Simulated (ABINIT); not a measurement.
# A GW chain in ABINIT: AlAs (F-43m), part 3 of 3

Aim: the G0W0 gap of AlAs (F-43m) on LDA, step by step.

ABINIT 10.8.3; LDA and many-body steps on it, plane waves. Known limits of the many-body steps: not at the basis limit; exchange with frozen shells missing; no spin-orbit coupling; coarse k mesh.

So far. Step 3 (Bands along the symmetry lines): The gap is 1.351 eV, as in the run before at this level. Step 4 (Empty states on the mesh, 4×4×4 mesh, 43 bands): On this mesh the gap is 1.351 eV.

## (5) Screening, 4×4×4 mesh, 39 bands, screening to 106.1 eV

The RPA dielectric matrix is built and inverted for each q.

This step: RPA screening on LDA, plane waves, norm-conserving pseudopotentials.

The input, run.abi:

```
acell 3*1.0 Angstrom
rprim 
  0.000000000000 2.830400000000 2.830400000000
  2.830400000000 0.000000000000 2.830400000000
  2.830400000000 2.830400000000 -0.000000000000
ntypat 2
znucl 13 33
natom 2
typat 1 2
xred 
  0.000000000000 0.000000000000 0.000000000000
  0.250000000000 0.250000000000 0.250000000000
pp_dirpath "pseudos"
pseudos "Al.upf, As.upf"
ecut 34
ngkpt 4 4 4
nshiftk 1
shiftk 0 0 0
kptopt 1
chksymbreak 0
istwfk *1
occopt 1
irdwfk 1
optdriver 3
nband 39
ecuteps 3.9
inclvkb 2
awtr 1
symchi 1
indata_prefix "in"
outdata_prefix "out"
tmpdata_prefix "tmp"
```

On the command line:

```
OMP_NUM_THREADS=1 mpirun -n 4 abinit run.abi > log
```

Numbers of over 12 decimals in the logs are rounded to 6 here.

The log of the run:

```text
.Version 10.8.3 of ABINIT. v10.8.2 released Aug 2026.

 Symmetries : space group F-4 3 m (#216); Bravais cF (face-center cubic)
[... echo of the input left out ...]
== DATASET  1 ==================================================================
-   mpi_nproc: 4, omp_nthreads: 1 (-1 if OMP is not activated)

--- !DatasetInfo
iteration_state: {dtset: 1, }
dimensions: {natom: 2, nkpt: 8, mband: 39, nsppol: 1, nspinor: 1, nspden: 1, mpw: 2914, }
cutoff_energies: {ecut:  34.0, pawecutdg:  -1.0, }
electrons: {nelect:   1.80000000E+01, charge:   0.00000000E+00, occopt:   1.00000000E+00, tsmear:   1.00000000E-02, }

 SCREENING: Calculation of the susceptibility and dielectric matrices

 Based on a program developped by R.W. Godby, V. Olevano, G. Onida, and L. Reining.
 Incorporated in ABINIT by V. Olevano, G.-M. Rignanese, and M. Torrent.
.Using double precision arithmetic ; gwpc =  8

[... cell and pseudopotentials left out ...]
--------------------------------------------------------------------------------

 ==== K-mesh for the wavefunctions ====
 Number of points in the irreducible wedge :     8
[... list of points left out ...]
 Together with 24 symmetry operations and time-reversal symmetry
 yields    64 points in the full Brillouin Zone.

 ==== Q-mesh for the screening function ====
 Number of points in the irreducible wedge :     8
[... list of points left out ...]
 Together with 24 symmetry operations and time-reversal symmetry
 yields    64 points in the full Brillouin Zone.

 setmesh: FFT mesh size selected  =    27x   27x   27
          total number of points  =        19683

 vcoul_init : cutoff-mode = AUXILIARY_FUNCTION
 q-points for optical limit:   1
     1)      0.000010    0.000020    0.000030

- screening: taking advantage of time-reversal symmetry
- Maximum band index for partially occupied states nbvw = 9
- Remaining bands to be divided among processors   nbcw = 30
- Number of bands treated by each node ~7

 Number of electrons calculated from density =   18.0000; Expected =   18.0000
 average of density, n =  0.058817
 r_s =    1.5952
 omega_plasma =   23.3941 [eV]

 calculating chi0 at frequencies [eV] :
  1    0.000000E+00    0.000000E+00
  2    0.000000E+00    2.339413E+01

--------------------------------------------------------------------------------
  q-point number  1        q = ( 0.000000, 0.000000, 0.000000) [r.l.u.]
--------------------------------------------------------------------------------
[... chi0 elements left out ...]
 For q-point:  0.000010 0.000020 0.000030
  dielectric constant =  15.7611
  dielectric constant without local fields =  17.6744

  Average fulfillment of the sum rule on Im[epsilon] for q-point    1 :     37.88  [%]
[... wings left out ...]
  q-point number  2        q = ( 0.250000, 0.000000, 0.000000) [r.l.u.]
--------------------------------------------------------------------------------
[... chi0 elements left out ...]
  Average fulfillment of the sum rule on Im[epsilon] for q-point    2 :     48.60  [%]

 [... 6 further q-points ...]
```

It took 5.9 s on 4 MPI ranks of Arm Neoverse V2, shared host; peak memory 0.48 GiB.

Numbers from this step:

- ε∞ with local fields, on this mesh, along the program's q direction: 15.76
- the same without local fields: 17.67
- plasma frequency: 23.39 eV
- plane waves in the screening matrix: 113

Local fields lower ε∞ by 11 %. On a Γ-centred mesh this coarse the value itself is usually too large, while a short band sum pulls it down.

## (6) Self-energy, 4×4×4 mesh, 39 bands, screening to 106.1 eV

The self-energy is evaluated for the states that the input lists, and the levels follow from it, in one-shot runs by the linearised quasiparticle equation.

This step: G0W0 on LDA, plane waves, norm-conserving pseudopotentials.

Changes to run.abi since step 5:

```diff
@@ -23,8 +23,17 @@
 irdwfk 1
-optdriver 3
+optdriver 4
 nband 39
+gwcalctyp 0
+ecutsigx 34
+symsigma 1
+nkptgw 2
+kptgw 
+  0.0000000000 0.0000000000 0.0000000000
+  0.5000000000 0.5000000000 0.0000000000
+bdgw 
+  7 13
+  8 11
 ecuteps 3.9
-inclvkb 2
-awtr 1
-symchi 1
+irdscr 1
+ppmodel 1
 indata_prefix "in"
```

The log of the run:

```text
.Version 10.8.3 of ABINIT. v10.8.2 released Aug 2026.

 Symmetries : space group F-4 3 m (#216); Bravais cF (face-center cubic)
[... echo of the input left out ...]
== DATASET  1 ==================================================================
-   mpi_nproc: 4, omp_nthreads: 1 (-1 if OMP is not activated)

--- !DatasetInfo
iteration_state: {dtset: 1, }
dimensions: {natom: 2, nkpt: 8, mband: 39, nsppol: 1, nspinor: 1, nspden: 1, mpw: 2914, }
cutoff_energies: {ecut:  34.0, pawecutdg:  -1.0, }
electrons: {nelect:   1.80000000E+01, charge:   0.00000000E+00, occopt:   1.00000000E+00, tsmear:   1.00000000E-02, }

 SIGMA: Calculation of the GW corrections

 Based on a program developped by R.W. Godby, V. Olevano, G. Onida, and L. Reining.
 Incorporated in ABINIT by V. Olevano, G.-M. Rignanese, and M. Torrent.
.Using double precision arithmetic ; gwpc =  8

[... cell and pseudopotentials left out ...]
--------------------------------------------------------------------------------

 ==== K-mesh for the wavefunctions ====
 Number of points in the irreducible wedge :     8
[... list of points left out ...]
 Together with 24 symmetry operations and time-reversal symmetry
 yields    64 points in the full Brillouin Zone.

 ==== Q-mesh for screening function ====
 Number of points in the irreducible wedge :     8
[... list of points left out ...]
 Together with 24 symmetry operations and time-reversal symmetry
 yields    64 points in the full Brillouin Zone.

 vcoul_init : cutoff-mode = AUXILIARY_FUNCTION
 q-points for optical limit:   1
     1)      0.000010    0.000020    0.000030
 setmesh: FFT mesh size selected  =    40x   40x   40
          total number of points  =        64000

 Number of electrons calculated from density =   18.0000; Expected =   18.0000
 average of density, n =  0.058817
 r_s =    1.5952
 omega_plasma =   23.3941 [eV]

 === KS Band Gaps ===
  >>>> For spin  1
   Minimum direct gap =   1.8347 [eV], located at k-point      :   0.0000  0.0000  0.0000
   Fundamental gap    =   1.3509 [eV], Top of valence bands at :   0.0000  0.0000  0.0000
                                       Bottom of conduction at :   0.5000  0.5000  0.0000
 SIGMA fundamental parameters:
 PLASMON POLE MODEL  1
 number of plane-waves for SigmaX                 2891
 number of plane-waves for SigmaC and W            113
 number of plane-waves for wavefunctions          2891
 number of bands                                    39
 number of independent spin polarizations            1
 number of spinorial components                      1
 number of k-points in IBZ                           8
 number of q-points in IBZ                           8
 number of symmetry operations                      24
 number of k-points in BZ                           64
 number of q-points in BZ                           64
 number of frequencies for dSigma/dE                 9
 frequency step for dSigma/dE [eV]                0.25
 number of omega for Sigma on real axis              0
 max omega for Sigma on real axis  [eV]           0.00
 zcut for avoiding poles [eV]                     0.10

 EPSILON^-1 parameters (SCR file):
 dimension of the eps^-1 matrix on file            113
 dimension of the eps^-1 matrix used               113
 number of plane-waves for wavefunctions          2891
 number of bands                                    39
 number of q-points in IBZ                           8
 number of frequencies                               2
 number of real frequencies                          1
 number of imag frequencies                          1

 matrix elements of self-energy operator (all in [eV])

 Perturbative Calculation

--- !SelfEnergy_ee
iteration_state: {dtset: 1, }
kpoint     : [   0.000,    0.000,    0.000, ]
spin       : 1
KS_gap     :    1.835
QP_gap     :    2.879
Delta_QP_KS:    1.044
data: !SigmaeeData |
     Band     E0 <VxcDFT>   SigX SigC(E0)      Z dSigC/dE  Sig(E)    E-E0       E
        7   3.709 -12.770 -15.317   1.958   0.785  -0.274 -13.232  -0.462   3.247
        8   3.709 -12.770 -15.317   1.958   0.785  -0.274 -13.232  -0.462   3.247
        9   3.709 -12.770 -15.317   1.958   0.785  -0.274 -13.232  -0.462   3.247
       10   5.544 -11.842  -7.656  -3.451   0.792  -0.262 -11.260   0.583   6.126
       11   7.973  -9.499  -4.835  -3.985   0.785  -0.273  -8.966   0.533   8.506
       12   7.973  -9.499  -4.835  -3.985   0.785  -0.273  -8.966   0.533   8.506
       13   7.973  -9.499  -4.835  -3.985   0.785  -0.273  -8.966   0.533   8.506

--- !SelfEnergy_ee
iteration_state: {dtset: 1, }
kpoint     : [   0.500,    0.500,    0.000, ]
spin       : 1
KS_gap     :    3.523
QP_gap     :    4.497
Delta_QP_KS:    0.974
data: !SigmaeeData |
     Band     E0 <VxcDFT>   SigX SigC(E0)      Z dSigC/dE  Sig(E)    E-E0       E
        8   1.536 -11.442 -14.619   2.417   0.770  -0.298 -12.028  -0.586   0.950
        9   1.536 -11.442 -14.619   2.417   0.770  -0.298 -12.028  -0.586   0.950
       10   5.060  -8.534  -4.576  -3.474   0.801  -0.248  -8.146   0.388   5.447
       11   5.922  -9.156  -5.076  -3.454   0.798  -0.252  -8.656   0.500   6.422

== END DATASET(S) ==============================================================
================================================================================

 -outvars: echo values of variables after computation  --------
           etotal      0.0000000000E+00
            nband          39
             nkpt           8
          spgroup         216
 [... the other variables as echoed above ...]

 Calculation completed.
```

Wall time 3.2 s (4 MPI ranks); peak memory 0.5 GiB; 12 s of CPU time.

Numbers from this step:

| Item | Value |
| --- | --- |
| G0W0 gap on the points computed | 2.2 eV |
| starting gap on the mesh | 1.351 eV |
| k of the valence top | 0, 0, 0 |
| k of the conduction bottom | 0.5, 0.5, 0 |
| Z at the valence top | 0.785 |
| Z at the conduction bottom | 0.801 |
| least direct G0W0 gap on the computed points | 2.879 eV |

The gap on the mesh goes from 1.35 eV to 2.20 eV, a correction of +0.85 eV.

Limits: finite bands, cutoff and mesh; exchange with frozen shells missing; no spin-orbit coupling; coarse k mesh. v1 is the top filled band, c1 the lowest empty one. The levels before and after the correction (eV, zero at the valence-band top of each column):

|  | conduction bottom | valence top |
| --- | --- | --- |
| Kohn-Sham | 1.35 | 0.00 |
| G0W0 | 2.20 | 0.00 |

|  | level | energy (eV) |
| --- | --- | --- |
| Kohn-Sham | Γ v3-v1 | 0.000 |
| Kohn-Sham | Γ c1 | 1.835 |
| Kohn-Sham | Γ c2-c4 | 4.264 |
| Kohn-Sham | (0.5 0.5 0) v2-v1 | -2.173 |
| Kohn-Sham | (0.5 0.5 0) c1 | 1.351 |
| Kohn-Sham | (0.5 0.5 0) c2 | 2.213 |
| G0W0 | Γ v3-v1 | 0.000 |
| G0W0 | Γ c1 | 2.879 |
| G0W0 | Γ c2-c4 | 5.259 |
| G0W0 | (0.5 0.5 0) v2-v1 | -2.297 |
| G0W0 | (0.5 0.5 0) c1 | 2.200 |
| G0W0 | (0.5 0.5 0) c2 | 3.175 |

## (7) Where the time went

Times are wall times on 4 MPI ranks of Arm Neoverse V2, shared host, good to a factor of about two.

| step | time | share | memory (GiB) |
| --- | --- | --- | --- |
| ground state | 7 s | 20 % | 0.29 |
| bands along the symmetry lines | 11 s | 30 % | 0.28 |
| empty states on the mesh | 9.2 s | 26 % | 0.27 |
| screening | 5.9 s | 16 % | 0.48 |
| self-energy | 3.2 s | 9 % | 0.5 |

## (8) Summary of results

| Quantity | Value |
| --- | --- |
| LDA gap | 1.35 eV, indirect |
| G0W0 gap on the mesh | 2.20 eV |
| GW settings | 4×4×4 mesh, 39 bands, screening to 106.1 eV, Godby-Needs plasmon pole |
| known limits | not at the basis limit; exchange with frozen shells missing; no spin-orbit coupling; coarse k mesh |

What this shows: G0W0 moves the gap on the mesh from 1.35 eV to 2.20 eV (+0.85 eV), with Z of 0.79 and 0.80 at the edges. Local fields lower the RPA ε∞ on this mesh from 17.67 to 15.76; a Γ-centred mesh this coarse tends to raise both, most where the direct gap is narrow, while a short band sum lowers them. Only 2 of the mesh's irreducible points were corrected, so a valley elsewhere could overtake. Against experiment, by G0W0@LDA: the direct gap of 2.88 eV lies −0.14 eV from the measured 3.018 eV (direct, 300 K, quoted 2023). An exciton line or allowed optical edge lies below the quasiparticle gap by the binding energy; a forbidden edge can push the onset above it. The calculation has static nuclei and no excitons; a measured gap holds zero-point and thermal motion, which mostly lowers it. Bands and cutoff are finite, so the gap is not at the basis limit. The miss can reach some tenths of an eV and take either sign; the mesh is an error of its own. In the G0W0 run levels were corrected at 2 k points alone, so a gap called «on the mesh» is the least over those, and an edge elsewhere would be missed. The 4×4×4 mesh is coarse for this cell, which bears on the long-range parts of exchange and screening. The norm-conserving file of at least one element keeps a d shell over frozen s and p shells of the same row. Exchange with those shells is missing from the self-energy, an error of 0.3 to 0.9 eV in cases checked, whose sign depends on which edge lies on those atoms. The many-body steps are scalar-relativistic: spin-orbit coupling is not in them.

[Paths, hosts, dates, memory and timing lines, banners, echoed tables and standing remarks are left out of the program output.]

[Logs are printed without paths, hosts, clocks, repeated set-up lines and the standing remarks that a program may print on its own settings, such as how far it seeks lower states.]

[Runs of the session that timed out or met a known fault of the program may be left out.]

[Hosts, paths, dates, database ids (printed as entryN), source tags and the programs' standing remarks are cut or masked in the printed files.]

[G0W0 gaps are taken among the corrected bands and points alone; a level outside them can change the order at an edge.]

[Where the unnamed code stands beside ABINIT at settings called matched, ABINIT's density can come from a denser mesh and the files from another edition; pairs whose starting gaps differed by over 0.03 eV were left out, so agreement reads better than it is.]
